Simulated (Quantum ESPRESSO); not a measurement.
# Phonon transport in KBr (Fm-3m) with pw.x and phono3py, part 2 of 5

Wanted: κ(T) of KBr with its sensitivity to mesh, solver and scattering.

Experimental results on record:
- thermal conductivity 3.4 W/m/K near room temperature (given in “Combining the AFLOW GIBBS and Elastic Libraries to efficiently and robustly screen thermo-mechanical properties of solids”, 2017, arXiv:1611.05714)
- thermal conductivity 3.4 W/m/K near room temperature (given in “Predicting the lattice thermal conductivity of solids by solving the Boltzmann transport equation: AFLOW - AAPL an automated, accurate and efficient framework”, 2017, arXiv:1611.05481)

Quantum ESPRESSO 7.5; DFT PBE, scalar-relativistic, plane waves, GBRV ultrasoft pseudopotentials.

So far. Step 2 (Probe on a coarse mesh): The start is under 0.15 GPa at this level and looks like an insulator or semiconductor on this mesh.

**3. Finding the static equilibrium**

The vibrations must be taken about the equilibrium of this functional, not about the starting cell, so the structure is relaxed.

The input, relax.in:

```
&CONTROL
  calculation   = 'vc-relax'
  prefix        = 'x'
  outdir        = './tmp'
  pseudo_dir    = './pseudo'
  tprnfor       = .true.
  tstress       = .true.
  forc_conv_thr = 2.0d-05
  etot_conv_thr = 1.0d-07
  nstep         = 40
/
&SYSTEM
  ibrav       = 0
  nat         = 2
  ntyp        = 2
  ecutwfc     = 40.0
  ecutrho     = 240.0
  occupations = 'fixed'
  nbnd        = 10
/
&ELECTRONS
  conv_thr         = 1.0d-11
  mixing_beta      = 0.7
  electron_maxstep = 100
/
&IONS
/
&CELL
  press_conv_thr = 0.1
/
ATOMIC_SPECIES
 K      39.0983  K.upf
 Br     79.9040  Br.upf
CELL_PARAMETERS angstrom
     0.000000000    3.300000000    3.300000000
     3.300000000    0.000000000    3.300000000
     3.300000000    3.300000000    0.000000000
ATOMIC_POSITIONS crystal
 K      0.000000000   0.000000000   0.000000000
 Br     0.500000000   0.500000000   0.500000000
K_POINTS automatic
 6 6 6 0 0 0
```

Started as:

```console
OMP_NUM_THREADS=1 mpirun -n 8 pw.x -nk 8 -in relax.in > relax.out
```

The program printed:

```text
[banner, memory and clock lines left out]
Program PWSCF v.7.5

     Message from routine setup:
     using ibrav=0 with symmetry is DISCOURAGED, use correct ibrav instead

     G-vector sticks info

     bravais-lattice index     =            0
     lattice parameter (alat)  =       8.8192  a.u.
     unit-cell volume          =     485.0298 (a.u.)^3
     number of atoms/cell      =            2
     number of atomic types    =            2
     number of electrons       =        16.00
     number of Kohn-Sham states=           10
     kinetic-energy cutoff     =      40.0000  Ry
     charge density cutoff     =     240.0000  Ry
     scf convergence threshold =      1.0E-11
     mixing beta               =       0.7000
     number of iterations used =            8  plain     mixing
     energy convergence thresh.=      1.0E-07
     force convergence thresh. =      2.0E-05
     press convergence thresh. =      1.0E-01
     Exchange-correlation=  SLA  PW   PBX  PBC
                           (   1   4   3   4   0   0   0)
     nstep                     =           40

     celldm(1)=   8.819172  celldm(2)=   0.000000  celldm(3)=   0.000000
     celldm(4)=   0.000000  celldm(5)=   0.000000  celldm(6)=   0.000000

     crystal axes: (cart. coord. in units of alat)
               a(1) = (   0.000000   0.707107   0.707107 )
               a(2) = (   0.707107   0.000000   0.707107 )
               a(3) = (   0.707107   0.707107   0.000000 )

     reciprocal axes: (cart. coord. in units 2 pi/alat)
               b(1) = ( -0.707107  0.707107  0.707107 )
               b(2) = (  0.707107 -0.707107  0.707107 )
               b(3) = (  0.707107  0.707107 -0.707107 )

     PseudoPot. # 1 for K  read from file:
     ./pseudo/K.upf
     Pseudo is Ultrasoft + core correction, Zval =  9.0
     Using radial grid of  841 points,  6 beta functions with:
                l(1) =   0
                l(2) =   0
                l(3) =   1
                l(4) =   1
                l(5) =   2
                l(6) =   2
     Q(r) pseudized with  6 coefficients,  rinner =    1.500   1.500   1.500
                                                       1.500   1.500

     PseudoPot. # 2 for Br read from file:
     ./pseudo/Br.upf
     Pseudo is Ultrasoft + core correction, Zval =  7.0
     Using radial grid of  879 points,  6 beta functions with:
                l(1) =   0
                l(2) =   0
                l(3) =   1
                l(4) =   1
                l(5) =   2
                l(6) =   2
     Q(r) pseudized with  8 coefficients,  rinner =    1.100   1.100   1.100
                                                       1.100   1.100

     atomic species   valence    mass     pseudopotential
     K                 9.00    39.09830     K ( 1.00)
     Br                7.00    79.90400     Br( 1.00)

     48 Sym. Ops., with inversion, found

   Cartesian axes

     site n.     atom                  positions (alat units)
         1        K      tau(   1) = (   0.0000000   0.0000000   0.0000000  )
         2        Br     tau(   2) = (   0.7071068   0.7071068   0.7071068  )

     number of k points=    16
                       cart. coord. in units 2pi/alat
        k(    1) = (   0.0000000   0.0000000   0.0000000), wk =   0.0092593
        k(    2) = (   0.1178511   0.1178511  -0.1178511), wk =   0.0740741
        k(    3) = (   0.2357023   0.2357023  -0.2357023), wk =   0.0740741
        k(    4) = (  -0.3535534  -0.3535534   0.3535534), wk =   0.0370370
        k(    5) = (   0.2357023   0.0000000  -0.0000000), wk =   0.0555556
        k(    6) = (   0.3535534   0.1178511  -0.1178511), wk =   0.2222222
        k(    7) = (  -0.2357023  -0.4714045   0.4714045), wk =   0.2222222
        k(    8) = (  -0.1178511  -0.3535534   0.3535534), wk =   0.2222222
        k(    9) = (   0.0000000  -0.2357023   0.2357023), wk =   0.1111111
        k(   10) = (   0.4714045   0.0000000  -0.0000000), wk =   0.0555556
        k(   11) = (  -0.1178511  -0.5892557   0.5892557), wk =   0.2222222
        k(   12) = (  -0.0000000  -0.4714045   0.4714045), wk =   0.1111111
        k(   13) = (  -0.7071068   0.0000000   0.0000000), wk =   0.0277778
        k(   14) = (  -0.2357023  -0.4714045   0.7071068), wk =   0.2222222
        k(   15) = (  -0.1178511  -0.3535534   0.5892557), wk =   0.2222222
        k(   16) = (  -0.7071068   0.2357023   0.0000000), wk =   0.1111111

     Dense  grid:    30467 G-vectors     FFT dimensions: (  45,  45,  45)

     Smooth grid:    16529 G-vectors     FFT dimensions: (  36,  36,  36)

     Check: negative core charge=   -0.000001

     Initial potential from superposition of free atoms

     starting charge      15.4966, renormalised to      16.0000
     Starting wfcs are   12 randomized atomic wfcs

     per-process dynamical memory:    38.3 Mb

     Self-consistent Calculation

     iteration #  1     ecut=    40.00 Ry     beta= 0.70
     Davidson diagonalization with overlap
     ethr =  1.00E-02,  avg # of iterations =  5.6

     Threshold (ethr) on eigenvalues was too large:
     Diagonalizing with lowered threshold

     Davidson diagonalization with overlap
     ethr =  6.05E-04,  avg # of iterations =  3.2

     total energy              =    -104.06344363 Ry
     estimated scf accuracy    <       0.09004956 Ry

     iteration #  2     ecut=    40.00 Ry     beta= 0.70
     Davidson diagonalization with overlap
     ethr =  5.63E-04,  avg # of iterations =  2.5

     total energy              =    -104.09180960 Ry
     estimated scf accuracy    <       0.00906555 Ry

     iteration #  3     ecut=    40.00 Ry     beta= 0.70
     Davidson diagonalization with overlap
     ethr =  5.67E-05,  avg # of iterations =  8.2

     total energy              =    -104.09435118 Ry
     estimated scf accuracy    <       0.00072174 Ry

     iteration #  4     ecut=    40.00 Ry     beta= 0.70
     Davidson diagonalization with overlap
     ethr =  4.51E-06,  avg # of iterations =  6.6

     total energy              =    -104.09465032 Ry
     estimated scf accuracy    <       0.00014814 Ry

     iteration #  5     ecut=    40.00 Ry     beta= 0.70
     Davidson diagonalization with overlap
     ethr =  9.26E-07,  avg # of iterations =  3.1

     total energy              =    -104.09470162 Ry
     estimated scf accuracy    <       0.00000990 Ry

     iteration #  6     ecut=    40.00 Ry     beta= 0.70
     Davidson diagonalization with overlap
     ethr =  6.19E-08,  avg # of iterations =  3.9

     total energy              =    -104.09470228 Ry
     estimated scf accuracy    <       0.00000494 Ry

     iteration #  7     ecut=    40.00 Ry     beta= 0.70
[...]
b(1) = ( -0.705338  0.705338  0.705338 )
               b(2) = (  0.705338 -0.705338  0.705338 )
               b(3) = (  0.705338  0.705338 -0.705338 )

     PseudoPot. # 1 for K  read from file:
     ./pseudo/K.upf
     Pseudo is Ultrasoft + core correction, Zval =  9.0
     Using radial grid of  841 points,  6 beta functions with:
                l(1) =   0
                l(2) =   0
                l(3) =   1
                l(4) =   1
                l(5) =   2
                l(6) =   2
     Q(r) pseudized with  6 coefficients,  rinner =    1.500   1.500   1.500
[...]
PseudoPot. # 2 for Br read from file:
     ./pseudo/Br.upf
     Pseudo is Ultrasoft + core correction, Zval =  7.0
     Using radial grid of  879 points,  6 beta functions with:
                l(1) =   0
                l(2) =   0
                l(3) =   1
                l(4) =   1
                l(5) =   2
                l(6) =   2
     Q(r) pseudized with  8 coefficients,  rinner =    1.100   1.100   1.100
[...]
atomic species   valence    mass     pseudopotential
     K                 9.00    39.09830     K ( 1.00)
     Br                7.00    79.90400     Br( 1.00)

     48 Sym. Ops., with inversion, found

   Cartesian axes

     site n.     atom                  positions (alat units)
         1        K      tau(   1) = (  -0.0000000   0.0000000   0.0000000  )
         2        Br     tau(   2) = (   0.7088803   0.7088803   0.7088803  )

     number of k points=    16
                       cart. coord. in units 2pi/alat
[...]
k(    9) = (   0.0000000  -0.2351126   0.2351126), wk =   0.1111111
        k(   10) = (   0.4702251   0.0000000  -0.0000000), wk =   0.0555556
        k(   11) = (  -0.1175563  -0.5877814   0.5877814), wk =   0.2222222
        k(   12) = (   0.0000000  -0.4702251   0.4702251), wk =   0.1111111
        k(   13) = (  -0.7053377  -0.0000000   0.0000000), wk =   0.0277778
        k(   14) = (  -0.2351126  -0.4702251   0.7053377), wk =   0.2222222
        k(   15) = (  -0.1175563  -0.3526688   0.5877814), wk =   0.2222222
        k(   16) = (  -0.7053377   0.2351126   0.0000000), wk =   0.1111111

     Dense  grid:    30731 G-vectors     FFT dimensions: (  45,  45,  45)

     Smooth grid:    16625 G-vectors     FFT dimensions: (  36,  36,  36)

     Check: negative core charge=   -0.000001

     Initial potential from superposition of free atoms

     starting charge      15.4966, renormalised to      16.0000
     Starting wfcs are   12 randomized atomic wfcs

     per-process dynamical memory:    39.6 Mb

     Self-consistent Calculation

[...]
c_bands:  1 eigenvalues not converged
     c_bands:  1 eigenvalues not converged
[...]
total energy              =    -104.09489279 Ry
[...]
iteration # 15     ecut=    40.00 Ry     beta= 0.70
     Davidson diagonalization with overlap
     ethr =  1.00E-13,  avg # of iterations =  5.6

     total energy              =    -104.09489279 Ry
     estimated scf accuracy    <          1.9E-11 Ry

     iteration # 16     ecut=    40.00 Ry     beta= 0.70
     Davidson diagonalization with overlap
     ethr =  1.00E-13,  avg # of iterations =  1.1

     total energy              =    -104.09489279 Ry
     estimated scf accuracy    <          8.0E-12 Ry

     iteration # 17     ecut=    40.00 Ry     beta= 0.70
     Davidson diagonalization with overlap
     ethr =  1.00E-13,  avg # of iterations =  1.0

     total energy              =    -104.09489279 Ry
     estimated scf accuracy    <          1.3E-11 Ry

     iteration # 18     ecut=    40.00 Ry     beta= 0.70
     Davidson diagonalization with overlap
     ethr =  1.00E-13,  avg # of iterations =  1.1

     total energy              =    -104.09489279 Ry
     estimated scf accuracy    <          3.6E-12 Ry

     iteration # 19     ecut=    40.00 Ry     beta= 0.70
     Davidson diagonalization with overlap
     ethr =  1.00E-13,  avg # of iterations =  1.0

     total energy              =    -104.09489279 Ry
     estimated scf accuracy    <          9.8E-12 Ry

     iteration # 20     ecut=    40.00 Ry     beta= 0.70
     Davidson diagonalization with overlap
     ethr =  1.00E-13,  avg # of iterations =  2.1

     total energy              =    -104.09489279 Ry
     estimated scf accuracy    <          1.8E-12 Ry

     iteration # 21     ecut=    40.00 Ry     beta= 0.70
     Davidson diagonalization with overlap
     ethr =  1.00E-13,  avg # of iterations =  3.9

     total energy              =    -104.09489279 Ry
     estimated scf accuracy    <          2.3E-11 Ry

     iteration # 22     ecut=    40.00 Ry     beta= 0.70
     Davidson diagonalization with overlap
     ethr =  1.00E-13,  avg # of iterations =  3.1

     End of self-consistent calculation

          k = 0.0000 0.0000 0.0000 (  2085 PWs)   bands (ev):

[...]
k = 0.1176 0.1176-0.1176 (  2088 PWs)   bands (ev):

[...]
k = 0.2351 0.2351-0.2351 (  2090 PWs)   bands (ev):

[...]
k =-0.3527-0.3527 0.3527 (  2060 PWs)   bands (ev):

[...]
k = 0.2351 0.0000-0.0000 (  2061 PWs)   bands (ev):

[...]
k = 0.3527 0.1176-0.1176 (  2090 PWs)   bands (ev):

[...]
k =-0.2351-0.4702 0.4702 (  2092 PWs)   bands (ev):

[...]
k =-0.1176-0.3527 0.3527 (  2082 PWs)   bands (ev):

[...]
k = 0.0000-0.2351 0.2351 (  2083 PWs)   bands (ev):

   -26.7537 -11.3286 -10.2440 -10.2256 -10.0913   0.3578   0.8396   0.8529
     6.9030   8.3152

          k = 0.4702 0.0000-0.0000 (  2080 PWs)   bands (ev):

   -26.7516 -11.2430 -10.2515 -10.2515 -10.1884   0.2372   0.8208   0.8208
     7.2296   7.5702

          k =-0.1176-0.5878 0.5878 (  2092 PWs)   bands (ev):

   -26.7503 -11.2246 -10.2830 -10.2530 -10.1863   0.2494   0.6236   0.7523
     7.3428   8.4625

          k = 0.0000-0.4702 0.4702 (  2091 PWs)   bands (ev):

   -26.7502 -11.2876 -10.2881 -10.2427 -10.1024   0.2623   0.4427   0.7065
     8.0117   9.0890

          k =-0.7053-0.0000 0.0000 (  2100 PWs)   bands (ev):

   -26.7499 -11.1423 -10.3139 -10.2605 -10.2605   0.2419   0.7637   0.7637
     6.9253   8.2192

          k =-0.2351-0.4702 0.7053 (  2092 PWs)   bands (ev):

   -26.7511 -11.2993 -10.2638 -10.2461 -10.1038   0.1927   0.6762   0.7079
     7.8911   8.0827

          k =-0.1176-0.3527 0.5878 (  2100 PWs)   bands (ev):

   -26.7503 -11.2877 -10.2731 -10.2604 -10.1002   0.2300   0.5248   0.6557
     8.2446   8.6272

          k =-0.7053 0.2351 0.0000 (  2090 PWs)   bands (ev):

   -26.7499 -11.2159 -10.3003 -10.2733 -10.1612   0.3467   0.5767   0.6031
     7.6477   8.9403

     highest occupied, lowest unoccupied level (ev):     1.0461    5.4602

!    total energy              =    -104.09489279 Ry
     estimated scf accuracy    <          5.5E-15 Ry

     The total energy is the sum of the following terms:
     one-electron contribution =     -29.69032782 Ry
     hartree contribution      =      19.52961913 Ry
     xc contribution           =     -35.28341315 Ry
     ewald contribution        =     -58.65077096 Ry

     convergence has been achieved in  22 iterations

     Forces acting on atoms (cartesian axes, Ry/au):

     atom    1 type  1   force =     0.00000000   -0.00000000   -0.00000000
     atom    2 type  2   force =    -0.00000000    0.00000000    0.00000000

     Total force =     0.000000     Total SCF correction =     0.000000

     Computing stress (Cartesian axis) and pressure

          total   stress  (Ry/bohr**3)                   (kbar)     P=        0.27
   0.00000184  -0.00000000   0.00000000            0.27       -0.00        0.00
  -0.00000000   0.00000184   0.00000000           -0.00        0.27        0.00
   0.00000000   0.00000000   0.00000184            0.00        0.00        0.27

     XML data file, charge density, pseudopotentials, collected wavefunctions
```

Elapsed: 18 s, on 8 MPI ranks of Arm Neoverse V2, shared host; 2.4 min of CPU time.

Relaxation path:

| step | energy less that of the first step (eV) | largest force (eV/Å) | volume (Å³) |
| --- | --- | --- | --- |
| 1 | 0.0000 | 0.0000 | 71.87 |
| 2 | 0.0000 | 0.0000 | 71.93 |
| 3 | -0.0001 | 0.0000 | 71.98 |
| 4 | -0.0001 | 0.0000 | 72.07 |
| 5 | -0.0002 | 0.0000 | 72.20 |
| 6 | -0.0002 | 0.0000 | 72.39 |
| 7 | -0.0002 | 0.0000 | 72.42 |
| 8 | -0.0026 | 0.0000 | 72.42 |

| conventional cell, symmetrised | before | after | change |
| --- | --- | --- | --- |
| a (Å) | 6.600 | 6.617 | +0.3 % |
| b (Å) | 6.600 | 6.617 | +0.3 % |
| c (Å) | 6.600 | 6.617 | +0.3 % |
| volume (Å³/atom) | 35.94 | 36.21 | +0.8 % |

Final coordinates:

```cif
data_structure
_symmetry_space_group_name_H-M 'P 1'
_symmetry_Int_Tables_number 1
_cell_length_a 4.6786
_cell_length_b 4.6786
_cell_length_c 4.6786
_cell_angle_alpha 60.000
_cell_angle_beta 60.000
_cell_angle_gamma 60.000
_cell_volume 72.42
loop_
_atom_site_label
_atom_site_type_symbol
_atom_site_fract_x
_atom_site_fract_y
_atom_site_fract_z
_atom_site_occupancy
K1 K 0.00000 0.00000 0.00000 1
Br2 Br 0.50000 0.50000 0.50000 1
```

Numbers from this step:

```yaml
volume_per_atom: 36.21 Å³
pressure: 0.02700 GPa
gap_on_the_k_mesh: 4.414 eV
```

After the last step pw.x solved the final cell once more on a basis chosen for it, which moves the energy without moving the atoms.

[end of part 2 of 5]

[Logs are printed without paths, hosts, clocks, repeated set-up lines and the standing remarks that a program may print on its own settings, such as how far it seeks lower states.]

[Hosts, paths, dates, database ids (printed as entryN), source tags and the programs' standing remarks are cut or masked in the printed files.]

[A step with changed settings may run another functional than the one named; its input shows which.]

[Of the runs on displaced cells, only some may be shown.]
